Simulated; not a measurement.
## V_Cs (+1) in a 54-atom cell of CsBr (Pm-3m)

Wanted: the geometry of V_Cs at charge +1 in CsBr (Pm-3m), and the states that it brings. We take a cell of 54 host atoms with 1 Cs taken out.

Method: plane-wave PAW DFT, PBEsol; relaxation and single points of a defect supercell at fixed charge in a uniform background.

## Step 1: Starting point

The cell holds 53 atoms: 26 Cs and 27 Br. Cell: a = 12.728 Å, b = 12.728 Å, c = 12.728 Å, α = 90.0°, β = 90.0°, γ = 90.0°. It derives from CsBr (space group Pm-3m). Nearest the centre at fractional (0.667, 0.667, 0.667): Br28 at 3.67 Å, Br30 at 3.67 Å, Br46 at 3.67 Å, Br34 at 3.67 Å, Br36 at 3.67 Å, Br48 at 3.67 Å, Br52 at 3.67 Å, Br53 at 3.67 Å. The cell carries charge +1.

The host's dielectric constants go in as inputs: 2.98 for the electrons alone, 12.13 with the ions, from a response run on this crystal (DFPT, PBEsol) at that run's own cell.

The cell's shortest repeat is 12.7 Å.

Spin is on, and the cell's moment is fixed at 2 μB.

## Step 2: Relaxing the atoms, PBEsol

Random displacements of about 0.05 Å break the site symmetry at the start, so that the relaxation can reach a distorted minimum if there is one. Forces are taken at one point at (¼, ¼, ¼). The cell holds 1 electron fewer than the neutral one, with a uniform background that keeps it neutral on the whole. The moment is locked at 2 μB to get this spin state; other moments, where tried, are runs of their own.

A first try with fixed occupations did not converge (100 cycles in all, 6.4 min). This run has a Fermi–Dirac width of 0.01 eV.

Input file qp1_M2.relax_smeared/input.yaml:

```yaml
crystal:
  lattice:
    - [12.72793179, 0.0, 0.0]
    - [0.0, 12.72793179, 0.0]
    - [0.0, 0.0, 12.72793179]
  atoms:
    - { symbol: Cs, position: [0.0, 0.0, 0.0] }
    - { symbol: Br, position: [0.16666667, 0.16666667, 0.16666667] }
    - { symbol: Cs, position: [0.0, 0.0, 0.33333333] }
    - { symbol: Br, position: [0.16666667, 0.16666667, 0.5] }
    - { symbol: Cs, position: [0.0, 0.0, 0.66666667] }
    - { symbol: Br, position: [0.16666667, 0.16666667, 0.83333333] }
    - { symbol: Cs, position: [0.0, 0.33333333, 0.0] }
    - { symbol: Br, position: [0.16666667, 0.5, 0.16666667] }
    - { symbol: Cs, position: [0.0, 0.33333333, 0.33333333] }
    - { symbol: Br, position: [0.16666667, 0.5, 0.5] }
    - { symbol: Cs, position: [0.0, 0.33333333, 0.66666667] }
    - { symbol: Br, position: [0.16666667, 0.5, 0.83333333] }
    - { symbol: Cs, position: [0.0, 0.66666667, 0.0] }
    - { symbol: Br, position: [0.16666667, 0.83333333, 0.16666667] }
    - { symbol: Cs, position: [0.0, 0.66666667, 0.33333333] }
    - { symbol: Br, position: [0.16666667, 0.83333333, 0.5] }
    - { symbol: Cs, position: [0.0, 0.66666667, 0.66666667] }
    - { symbol: Br, position: [0.16666667, 0.83333333, 0.83333333] }
    - { symbol: Cs, position: [0.33333333, 0.0, 0.0] }
    - { symbol: Br, position: [0.5, 0.16666667, 0.16666667] }
    - { symbol: Cs, position: [0.33333333, 0.0, 0.33333333] }
    - { symbol: Br, position: [0.5, 0.16666667, 0.5] }
    - { symbol: Cs, position: [0.33333333, 0.0, 0.66666667] }
    - { symbol: Br, position: [0.5, 0.16666667, 0.83333333] }
    - { symbol: Cs, position: [0.33333333, 0.33333333, 0.0] }
    - { symbol: Br, position: [0.5, 0.5, 0.16666667] }
    - { symbol: Cs, position: [0.33333333, 0.33333333, 0.33333333] }
    - { symbol: Br, position: [0.5, 0.5, 0.5] }
    - { symbol: Cs, position: [0.33333333, 0.33333333, 0.66666667] }
    - { symbol: Br, position: [0.5, 0.5, 0.83333333] }
    - { symbol: Cs, position: [0.33333333, 0.66666667, 0.0] }
    - { symbol: Br, position: [0.5, 0.83333333, 0.16666667] }
    - { symbol: Cs, position: [0.33333333, 0.66666667, 0.33333333] }
    - { symbol: Br, position: [0.5, 0.83333333, 0.5] }
    - { symbol: Cs, position: [0.33333333, 0.66666667, 0.66666667] }
    - { symbol: Br, position: [0.5, 0.83333333, 0.83333333] }
    - { symbol: Cs, position: [0.66666667, 0.0, 0.0] }
    - { symbol: Br, position: [0.83333333, 0.16666667, 0.16666667] }
    - { symbol: Cs, position: [0.66666667, 0.0, 0.33333333] }
    - { symbol: Br, position: [0.83333333, 0.16666667, 0.5] }
    - { symbol: Cs, position: [0.66666667, 0.0, 0.66666667] }
    - { symbol: Br, position: [0.83333333, 0.16666667, 0.83333333] }
    - { symbol: Cs, position: [0.66666667, 0.33333333, 0.0] }
    - { symbol: Br, position: [0.83333333, 0.5, 0.16666667] }
    - { symbol: Cs, position: [0.66666667, 0.33333333, 0.33333333] }
    - { symbol: Br, position: [0.83333333, 0.5, 0.5] }
    - { symbol: Cs, position: [0.66666667, 0.33333333, 0.66666667] }
    - { symbol: Br, position: [0.83333333, 0.5, 0.83333333] }
    - { symbol: Cs, position: [0.66666667, 0.66666667, 0.0] }
    - { symbol: Br, position: [0.83333333, 0.83333333, 0.16666667] }
    - { symbol: Cs, position: [0.66666667, 0.66666667, 0.33333333] }
    - { symbol: Br, position: [0.83333333, 0.83333333, 0.5] }
    - { symbol: Br, position: [0.83333333, 0.83333333, 0.83333333] }
  host:
    repeats: [3, 3, 3]
    atoms:
      - { symbol: Cs, position: [0.0, 0.0, 0.0] }
      - { symbol: Br, position: [0.5, 0.5, 0.5] }
total_charge: 1
basis:
  ecutwfc: 420
  xc_grid: 2
hamiltonian:
  xc: pbesol
  pseudopotentials: { kind: paw, paw: { folder: soft_1 }, xc_functional: pbe }
kpoints:
  mp_grid: { grid: [1, 1, 1], shift: [0.25, 0.25, 0.25] }
magnetization:
  spin_polarized: true
  initial_magnetization: 2
  spin_locking: { lock_magnetization: hard }
scf:
  occupations: { method: fermi_dirac, width: 0.01 }
  max_iter: 100
output:
  forces: true
  charged_corrections:
    epsilon: 2.98
    static_epsilon: 12.13
    defect_position: [0.666667, 0.666667, 0.666667]
relax:
  f_tol: 0.02
  max_steps: 80
  random_displacement: { amplitude: 0.05, seed: 3960 }
checkpoint:
  write: "../qp1_M2.relax_smeared.run"
  compress: false
  write_wavefunctions: true
  write_every: 100000
```

Run with:

```sh
> dft run input.yaml --threads 4 --pin off --max-ram 15073MiB --backend cpu --events-out ev --progress --plain --runs-dir out
```

Numbers of over 12 decimals in the logs are rounded to 6 here.

Log:

```text
[... repeated set-up lines and file paths are left out, and long positions are rounded to six places ...]
Engine: dft, aarch64-unknown-linux-gnu
Pseudopotentials: kind: paw
Pseudopotential: Cs, paw, valence charge 9, recommended cutoff 420 eV (normal), soft_1/Cs.paw
Pseudopotential: Br, paw, valence charge 7, recommended cutoff 420 eV (normal), soft_1/Br.paw
Functional definition: PBEsol
  exchange = pbesol_x
  correlation = pbesol_c
Crystal: 53 atoms, lattice volume = 2061.928 Å³
Basis set: ecut = 420 eV, 40339 PW (Γ), exchange–correlation on 180×180×180 points (8 copies of the dense FFT grid, shifted against one another)
Bands: 265, of which v1, the nominal top of the filled ones, is band 211 counted from 1 (210 counted from 0)
Symmetry: 1 space group operations
k-points: 1
Non-local potential: Cs, projectors of the file, l = 0: 3, l = 1: 2, l = 2: 2, l = 3: 2
Non-local potential: Br, projectors of the file, l = 0: 2, l = 1: 2, l = 2: 2
PAW form: soft (Blöchl's): semilocal exchange-correlation on the pseudo side does not see the compensation charge
PAW frozen core: Cs, regenerated for the run's functional, and the local potential with it (the file was generated under x = pbe(κ = 0.804, μ = 0.219515), c = pbe(β = 0.066725))
PAW frozen core: Br, regenerated for the run's functional, and the local potential with it (the file was generated under x = pbe(κ = 0.804, μ = 0.219515), c = pbe(β = 0.066725))
PAW one-centre angular grid: Cs, 194 points (default); XC on 64 Gauss nodes
PAW one-centre angular grid: Br, 110 points (default); XC on 64 Gauss nodes
Initial density: superposition of atomic densities (chi_scale 0.1, normalization cell, long waves kept (reshape's long-wave potential 0.21 eV rms))
Starting moments: Σ|m| = 2 μB on 53 of 53 sites
Initial wavefunctions: pseudopotential atomic-orbital guess
Functional: x = pbesol(κ = 0.804, μ = 0.123457), c = pbesol(β = 0.046)
SCF iter   1: F=—  HF=-219229.615466 eV  |F-HF|=—  |Δ(HF+E_count)|=         —  Δρ=1.61e-2 (↑1.42e-2 ↓1.61e-2)  dr2=4.45e1  dr2_m=1.22e-1  M=2.000 μB ∫|m|=2.053 μB  β_m=0.30  ethr=3.10e-3  ⟨swp⟩=11.0  Hψ=2946  notcnv=0
preconditioner: auto → Kerker (q_TF=auto, 2.094 Å⁻¹)  [metal: Δε(μ)=0.022 eV  Ē_g=10.368 eV  σ=0.010 eV  W_gap=0.50  n_scr=340 (ndim 8)  ℏωp=15.7 eV  f_vac=0.009  D(μ)=38.51/eV (n_scr^D=202)]
spin=Collinear: Kerker preconditioning applied to the charge; magnetization (m = ρ↑ − ρ↓) channel mixes plain (no charge-response kernel on spin).
SCF iter   2: F=—  HF=-219222.748377 eV  |F-HF|=—  |Δ(HF+E_count)|=    6.87e0  Δρ=1.13e-2 (↑9.93e-3 ↓1.13e-2)  dr2=2.58e1  dr2_m=5.50e-2  M=2.000 μB ∫|m|=2.051 μB  β_m=0.65  ethr=3.10e-3  ⟨swp⟩=1.5  Hψ=614  notcnv=0
SCF iter   3: F=—  HF=-219214.748879 eV  |F-HF|=—  |Δ(HF+E_count)|=    8.00e0  Δρ=8.23e-3 (↑2.86e-3 ↓8.23e-3)  dr2=6.35e0  dr2_m=2.80e-1  M=2.000 μB ∫|m|=2.167 μB  β_m=0.60  ethr=3.10e-3  ⟨swp⟩=3.0  Hψ=850  notcnv=0  defer=27
SCF iter   4: F=—  HF=-219214.161822 eV  |F-HF|=—  |Δ(HF+E_count)|=   5.87e-1  Δρ=4.12e-3 (↑2.19e-3 ↓4.12e-3)  dr2=3.00e0  dr2_m=5.99e-2  M=2.000 μB ∫|m|=2.098 μB  β_m=0.80  ethr=1.51e-3  ⟨swp⟩=1.0  Hψ=610  notcnv=0  defer=88
SCF iter   5: F=—  HF=-219213.980881 eV  |F-HF|=—  |Δ(HF+E_count)|=   1.81e-1  Δρ=6.18e-3 (↑1.27e-3 ↓6.18e-3)  dr2=3.94e0  dr2_m=1.74e-1  M=2.000 μB ∫|m|=2.156 μB  β_m=0.70  ethr=7.11e-4  ⟨swp⟩=1.5  Hψ=613  notcnv=0  defer=88
SCF iter   6: F=—  HF=-219213.729140 eV  |F-HF|=—  |Δ(HF+E_count)|=   2.52e-1  Δρ=4.03e-3 (↑7.91e-4 ↓4.03e-3)  dr2=1.58e0  dr2_m=7.51e-2  M=2.000 μB ∫|m|=2.092 μB  β_m=0.74  ethr=7.11e-4  ⟨swp⟩=1.5  Hψ=450  notcnv=0  defer=88
SCF iter   7: F=—  HF=-219213.674701 eV  |F-HF|=—  |Δ(HF+E_count)|=   5.44e-2  Δρ=2.61e-3 (↑6.42e-4 ↓2.61e-3)  dr2=9.50e-1  dr2_m=3.08e-2  M=2.000 μB ∫|m|=2.067 μB  β_m=0.71  ethr=3.74e-4  ⟨swp⟩=2.0  Hψ=618  notcnv=0  defer=88
SCF iter   8: F=—  HF=-219213.637293 eV  |F-HF|=—  |Δ(HF+E_count)|=   3.74e-2  Δρ=2.63e-3 (↑4.66e-4 ↓2.63e-3)  dr2=7.20e-1  dr2_m=3.22e-2  M=2.000 μB ∫|m|=2.066 μB  β_m=0.65  ethr=2.25e-4  ⟨swp⟩=1.5  Hψ=443  notcnv=0  defer=88
SCF iter   9: F=—  HF=-219213.614585 eV  |F-HF|=—  |Δ(HF+E_count)|=   2.27e-2  Δρ=2.10e-3 (↑3.94e-4 ↓2.10e-3)  dr2=4.43e-1  dr2_m=2.05e-2  M=2.000 μB ∫|m|=2.058 μB  β_m=0.63  ethr=1.71e-4  ⟨swp⟩=2.0  Hψ=444  notcnv=0  defer=88
SCF iter  10: F=—  HF=-219213.604692 eV  |F-HF|=—  |Δ(HF+E_count)|=   9.89e-3  Δρ=1.44e-3 (↑2.97e-4 ↓1.44e-3)  dr2=2.17e-1  dr2_m=9.62e-3  M=2.000 μB ∫|m|=2.050 μB  β_m=0.59  ethr=1.05e-4  ⟨swp⟩=2.0  Hψ=456  notcnv=0  defer=88
SCF iter  11: F=—  HF=-219213.602693 eV  |F-HF|=—  |Δ(HF+E_count)|=   2.00e-3  Δρ=1.13e-3 (↑2.22e-4 ↓1.13e-3)  dr2=1.34e-1  dr2_m=5.91e-3  M=2.000 μB ∫|m|=2.047 μB  β_m=0.53  ethr=5.13e-5  ⟨swp⟩=2.0  Hψ=456  notcnv=0  defer=88
SCF iter  12: F=—  HF=-219213.602392 eV  |F-HF|=—  |Δ(HF+E_count)|=   3.01e-4  Δρ=3.77e-4 (↑1.64e-4 ↓3.77e-4)  dr2=1.98e-2  dr2_m=5.88e-4  M=2.000 μB ∫|m|=2.045 μB  β_m=0.60  ethr=3.18e-5  ⟨swp⟩=2.0  Hψ=460  notcnv=0  defer=88
SCF iter  13: F=—  HF=-219213.605773 eV  |F-HF|=—  |Δ(HF+E_count)|=   3.38e-3  Δρ=1.67e-4 (↑9.85e-5 ↓1.67e-4)  dr2=5.92e-3  dr2_m=9.87e-5  M=2.000 μB ∫|m|=2.044 μB  β_m=0.79  ethr=4.69e-6  ⟨swp⟩=4.0  Hψ=607  notcnv=0  defer=88
SCF iter  14: F=—  HF=-219213.607890 eV  |F-HF|=—  |Δ(HF+E_count)|=   2.12e-3  Δρ=2.55e-4 (↑5.02e-5 ↓2.55e-4)  dr2=5.17e-3  dr2_m=2.97e-4  M=2.000 μB ∫|m|=2.044 μB  β_m=0.67  ethr=1.40e-6  ⟨swp⟩=4.0  Hψ=822  notcnv=0  defer=88
SCF iter  15: F=—  HF=-219213.608255 eV  |F-HF|=—  |Δ(HF+E_count)|=   3.65e-4  Δρ=9.81e-5 (↑3.51e-5 ↓9.81e-5)  dr2=1.08e-3  dr2_m=4.05e-5  M=2.000 μB ∫|m|=2.044 μB  β_m=0.68  ethr=1.22e-6  ⟨swp⟩=2.0  Hψ=698  notcnv=0  defer=88
SCF iter  16: F=—  HF=-219213.608370 eV  |F-HF|=—  |Δ(HF+E_count)|=   1.15e-4  Δρ=1.08e-4 (↑2.24e-5 ↓1.08e-4)  dr2=9.71e-4  dr2_m=5.41e-5  M=2.000 μB ∫|m|=2.045 μB  β_m=0.58  ethr=2.56e-7  ⟨swp⟩=2.0  Hψ=698  notcnv=0  defer=88
SCF iter  17: F=—  HF=-219213.608351 eV  |F-HF|=—  |Δ(HF+E_count)|=   1.97e-5  Δρ=4.05e-5 (↑1.52e-5 ↓4.05e-5)  dr2=1.92e-4  dr2_m=6.95e-6  M=2.000 μB ∫|m|=2.045 μB  β_m=0.57  ethr=2.30e-7  ⟨swp⟩=2.0  Hψ=444  notcnv=0  defer=88
SCF iter  18: F=—  HF=-219213.608346 eV  |F-HF|=—  |Δ(HF+E_count)|=   4.70e-6  Δρ=2.21e-5 (↑1.05e-5 ↓2.21e-5)  dr2=7.37e-5  dr2_m=1.97e-6  M=2.000 μB ∫|m|=2.045 μB  β_m=0.64  ethr=4.56e-8  ⟨swp⟩=1.5  Hψ=443  notcnv=0  defer=88
SCF iter  19: F=—  HF=-219213.608348 eV  |F-HF|=—  |Δ(HF+E_count)|=   2.61e-6  Δρ=1.83e-5 (↑6.16e-6 ↓1.83e-5)  dr2=3.81e-5  dr2_m=1.46e-6  M=2.000 μB ∫|m|=2.045 μB  β_m=0.65  ethr=1.75e-8  ⟨swp⟩=2.0  Hψ=626  notcnv=0  defer=88
[...]
SCF iter   7: F=—  HF=-219213.829115 eV  |F-HF|=—  |Δ(HF+E_count)|=   2.49e-5  Δρ=4.66e-5 (↑1.20e-5 ↓4.66e-5)  dr2=2.80e-4  dr2_m=8.87e-6  M=2.000 μB ∫|m|=2.039 μB  β_m=0.66  ethr=9.15e-8  ⟨swp⟩=1.5  Hψ=608  notcnv=0  defer=88
SCF iter   8: F=—  HF=-219213.829099 eV  |F-HF|=—  |Δ(HF+E_count)|=   1.58e-5  Δρ=2.01e-5 (↑8.41e-6 ↓2.01e-5)  dr2=3.85e-5  dr2_m=1.46e-6  M=2.000 μB ∫|m|=2.039 μB  β_m=0.83  ethr=6.64e-8  ⟨swp⟩=1.0  Hψ=442  notcnv=0  defer=88
SCF iter   9: F=—  HF=-219213.828620 eV  |F-HF|=—  |Δ(HF+E_count)|=   4.79e-4  Δρ=1.93e-5 (↑4.29e-6 ↓1.93e-5)  dr2=3.55e-5  dr2_m=1.69e-6  M=2.000 μB ∫|m|=2.039 μB  β_m=0.71  ethr=9.13e-9  ⟨swp⟩=2.0  Hψ=789  notcnv=0  defer=88
SCF iter  10: F=—  HF=-219213.828619 eV  |F-HF|=—  |Δ(HF+E_count)|=   1.05e-6  Δρ=5.98e-6 (↑2.73e-6 ↓5.98e-6)  dr2=5.01e-6  dr2_m=1.34e-7  M=2.000 μB ∫|m|=2.039 μB  β_m=0.78  ethr=8.42e-9  ⟨swp⟩=1.0  Hψ=442  notcnv=0  defer=88
SCF iter  11: F=—  HF=-219213.828620 eV  |F-HF|=—  |Δ(HF+E_count)|=   2.71e-7  Δρ=4.24e-6 (↑1.65e-6 ↓4.24e-6)  dr2=1.91e-6  dr2_m=7.33e-8  M=2.000 μB ∫|m|=2.039 μB  β_m=0.80  ethr=1.19e-9  ⟨swp⟩=2.0  Hψ=476  notcnv=0  defer=88
SCF iter  12: F=—  HF=-219213.828620 eV  |F-HF|=—  |Δ(HF+E_count)|=   2.38e-7  Δρ=3.25e-6 (↑1.08e-6 ↓3.25e-6)  dr2=1.06e-6  dr2_m=4.46e-8  M=2.000 μB ∫|m|=2.039 μB  β_m=0.76  ethr=4.53e-10  ⟨swp⟩=2.0  Hψ=510  notcnv=0  defer=88
SCF iter  13: F=—  HF=-219213.828620 eV  |F-HF|=—  |Δ(HF+E_count)|=   2.23e-7  Δρ=1.25e-6 (↑5.47e-7 ↓1.25e-6)  dr2=2.04e-7  dr2_m=5.97e-9  M=2.000 μB ∫|m|=2.039 μB  β_m=0.80  ethr=2.52e-10  ⟨swp⟩=2.0  Hψ=554  notcnv=0  defer=88
SCF iter  14: F=—  HF=-219213.828620 eV  |F-HF|=—  |Δ(HF+E_count)|=   7.78e-8  Δρ=9.33e-7 (↑3.22e-7 ↓9.33e-7)  dr2=1.10e-7  dr2_m=3.76e-9  M=2.000 μB ∫|m|=2.039 μB  β_m=0.76  ethr=2.37e-11  ⟨swp⟩=3.0  Hψ=1330  notcnv=0
iter 15 did not close the SCF: its close was put off for a magnetic moment that had not settled (scf_convergence_deferred on its scf_iter line)
SCF iter  15: F=-219213.828620 eV  HF=-219213.828620 eV  |F-HF|=3.59e-8  |Δ(HF+E_count)|=   1.74e-8  Δρ=4.88e-7 (↑2.01e-7 ↓4.88e-7)  dr2=5.86e-8  dr2_m=9.33e-10  M=2.000 μB ∫|m|=2.039 μB  β_m=0.75  ethr=2.37e-11  ⟨swp⟩=3.0  Hψ=952  notcnv=0
iter 16 did not close the SCF: its close was put off for a magnetic moment that had not settled (scf_convergence_deferred on its scf_iter line)
SCF iter  16: F=-219213.828620 eV  HF=-219213.828620 eV  |F-HF|=3.53e-8  |Δ(HF+E_count)|=   2.88e-9  Δρ=5.85e-7 (↑1.37e-7 ↓5.85e-7)  dr2=4.79e-8  dr2_m=1.56e-9  M=2.000 μB ∫|m|=2.039 μB  β_m=0.63  ethr=1.39e-11  ⟨swp⟩=1.5  Hψ=1061  notcnv=0
SCF iter  17: F=-219213.828620 eV  HF=-219213.828620 eV  |F-HF|=2.88e-9  |Δ(HF+E_count)|=   3.81e-9  Δρ=1.84e-7 (↑1.21e-7 ↓1.84e-7)  dr2=1.13e-8  dr2_m=1.04e-10  M=2.000 μB ∫|m|=2.039 μB  ethr=1.14e-11  ⟨swp⟩=1.0  Hψ=1012  notcnv=0
SCF 5 converged in 17 iterations: F = -219213.828620 eV  dr2 = 1.13e-8
relax step   5: F+E_penalty+E_count = -219213.82862014 eV  Δ(F+E_penalty+E_count) = -2.425e-3 eV  max|allowed force component| = 3.608e-3 eV/Å  Δτ_max = 0.0265 Å  (17 SCF iters, accepted)
NSCF: frozen V_eff on 1 k-points
the band table was solved once a step of the walk had ended and its energy, with any forces and stress, was formed, with the checks that follow a solve (2514 applications of the Hamiltonian). They found nothing against the state; [...]
SCF converged after 17 iterations
Stability checked in part: among states of this total moment the steps that led to this state did not find it unstable. No probe was made; neither looks for a lower state of another moment (fixed_total_moment; see scf.lower_state_search)
Magnetization: 2.0000 μB (212.0000 up, 210.0000 down)
Absolute magnetization: 2.0277 μB (∫|ρ↑−ρ↓|, with the PAW one-centre terms)
Spin contamination: 0.0004 ħ² per cell (⟨S²⟩ above its minimum at these occupations)
Per-site moments (μB) at R_I (Å): [(0.00156966, 1.469936), (0.037315, 1.503284), (0.00196584, 1.466828), [... 50 left out ...]
Free energy (F): -219213.828620 eV
Harris-Foulkes:  -219213.828620 eV  (|F-HF|=2.88e-9)
Internal energy: -219213.805750 eV  (E = F + TS)
E sigma→0 (E₀):  -219213.817185 eV
Entropy (-TS):   -0.022870 eV (-0.432 meV/atom)
Fermi energy:    2.917825 (↑ 5.450758, ↓ 2.917582) eV
--- Per-component energies (eV) ---
  E_band       = -1515.890346
  E_kinetic    = 7318.689884
  E_local      = -10636.408516  (includes V_loc(G=0)·N_el)
  E_nonlocal   = 2018.074923
  E_hartree    = 3342.232207
  E_xc         = -9908.812354
  E_vxc        = -6540.765017  (∫ρ·V_xc dr)
  E_paw        = -190668.973513  (= ΣΔE_a)
  E_vpaw       = -359.948432  (= ΣTr[D̂ρ^β])
  E_aug_tail   = -0.000125  (compensation charges beyond the density's cutoff)
  E_ewald      = -20684.847835
  E_core_change = 6.239578  (= ΣΔE_core)
  E_smearing   = -0.022870  (= −TS)
  E_closure    = 0.000000  (closes the sum)
  E_deformation_potential = 11.484491  (in the stress; not in F)
  Σ components = -219213.828620   (vs F -219213.828620, Δ=0.00e0)
--- Forces (eV/Å), atoms counted from 1 ---
  atom   1  Cs     0.00041497     0.00120586     0.00006569
  atom   2  Br    -0.00179723    -0.00109711    -0.00012470
  [... 25 atoms left out ...]
  atom  28  Br     0.00273228     0.00354165     0.00197679
  [... 1 atom left out ...]
  atom  30  Br     0.00349474     0.00342643    -0.00248776
  [... 3 atoms left out ...]
  atom  34  Br     0.00233984    -0.00228792     0.00294888
  atom  35  Cs    -0.00185115    -0.00054714    -0.00015714
  atom  36  Br     0.00360816    -0.00212980    -0.00288503
  [... 9 atoms left out ...]
  atom  46  Br    -0.00136187     0.00278178     0.00277040
  atom  47  Cs    -0.00091465    -0.00219588     0.00038828
  atom  48  Br    -0.00182518     0.00331918    -0.00224540
  [... 3 atoms left out ...]
  atom  52  Br    -0.00219928    -0.00223787     0.00149207
  atom  53  Br    -0.00202892    -0.00272488    -0.00194234
  max |Σ_I F_I| component: 9.95e-6 eV/Å
--- Charged-cell corrections in eV (Makov–Payne, q = +1.000 e, ε = 12.130) ---
  F (periodic)     = -219213.828620  (uncorrected; the corrections below are reported, never added to it)
  E_corr1          = +0.132315  (monopole, q²α_M/2εL)
  F Makov-Payne    = -219213.696305  (F + E_corr1; no measured alignment; for a localised charge, not one spread in a band: unchecked)
  no potential alignment in this run, which stands beside a crystal: run the host's input off dft write-host-input, and read the two finished runs by dft place-levels (neither reads a slab, a wire or a sheet, whose cell leaves a vacuum)
--- Band table (eV) ---
  k-point 0 ↑: bands = ["-16.6220", "-16.5962", "-16.5957", "-16.5906", [... 257 left out ...] "9.9388", "9.9393", "9.9579", "9.9753"]
  k-point 0 ↓: bands = ["-16.6205", "-16.5947", "-16.5941", "-16.5891", [... 257 left out ...] "9.9483", "9.9489", "9.9685", "9.9816"]
--- Relaxed structure (5 steps of the walk, 5 accepted, 0 SCFs on fresh bases) ---
  F+E_penalty+E_count = -219213.82862014 eV   max|allowed force component| = 3.608e-3 eV/Å
  atoms:
    - { symbol: Cs, position: [0.001476, 0.000682, 0.000973] }
    - { symbol: Br, position: [0.166984, 0.166203, 0.166372] }
    [... 25 atoms left out ...]
    - { symbol: Br, position: [0.493945, 0.493185, 0.493485] }
    [... 1 atom left out ...]
    - { symbol: Br, position: [0.493311, 0.492589, 0.839414] }
    [... 3 atoms left out ...]
    - { symbol: Br, position: [0.493383, 0.839184, 0.492786] }
    - { symbol: Cs, position: [0.348262, 0.666199, 0.666377] }
    - { symbol: Br, position: [0.493797, 0.839674, 0.839923] }
    [... 9 atoms left out ...]
    - { symbol: Br, position: [0.839911, 0.492593, 0.492810] }
    - { symbol: Cs, position: [0.666939, 0.347539, 0.666346] }
    - { symbol: Br, position: [0.840402, 0.493075, 0.839873] }
    [... 3 atoms left out ...]
    - { symbol: Br, position: [0.840408, 0.839654, 0.493374] }
    - { symbol: Br, position: [0.839810, 0.839101, 0.839292] }
```

Elapsed: 7.6 min, on 4 threads of Arm Neoverse V1, shared host; peak memory 5.3 GiB.

(Part 1 of 2 ends here.)

[Logs are printed without paths, hosts, clocks, repeated set-up lines and the standing remarks that a program may print on its own settings, such as how far it seeks lower states.]

[Hosts, paths, dates, database ids (printed as entryN), source tags and the programs' standing remarks are cut or masked in the printed files.]

[A defect's name tells the site on which it was built; relaxed atoms can leave that site.]

[For some hosts the program warned that the k-mesh of the response run may be too coarse for force constants and the static dielectric constant; such warnings are not shown here.]
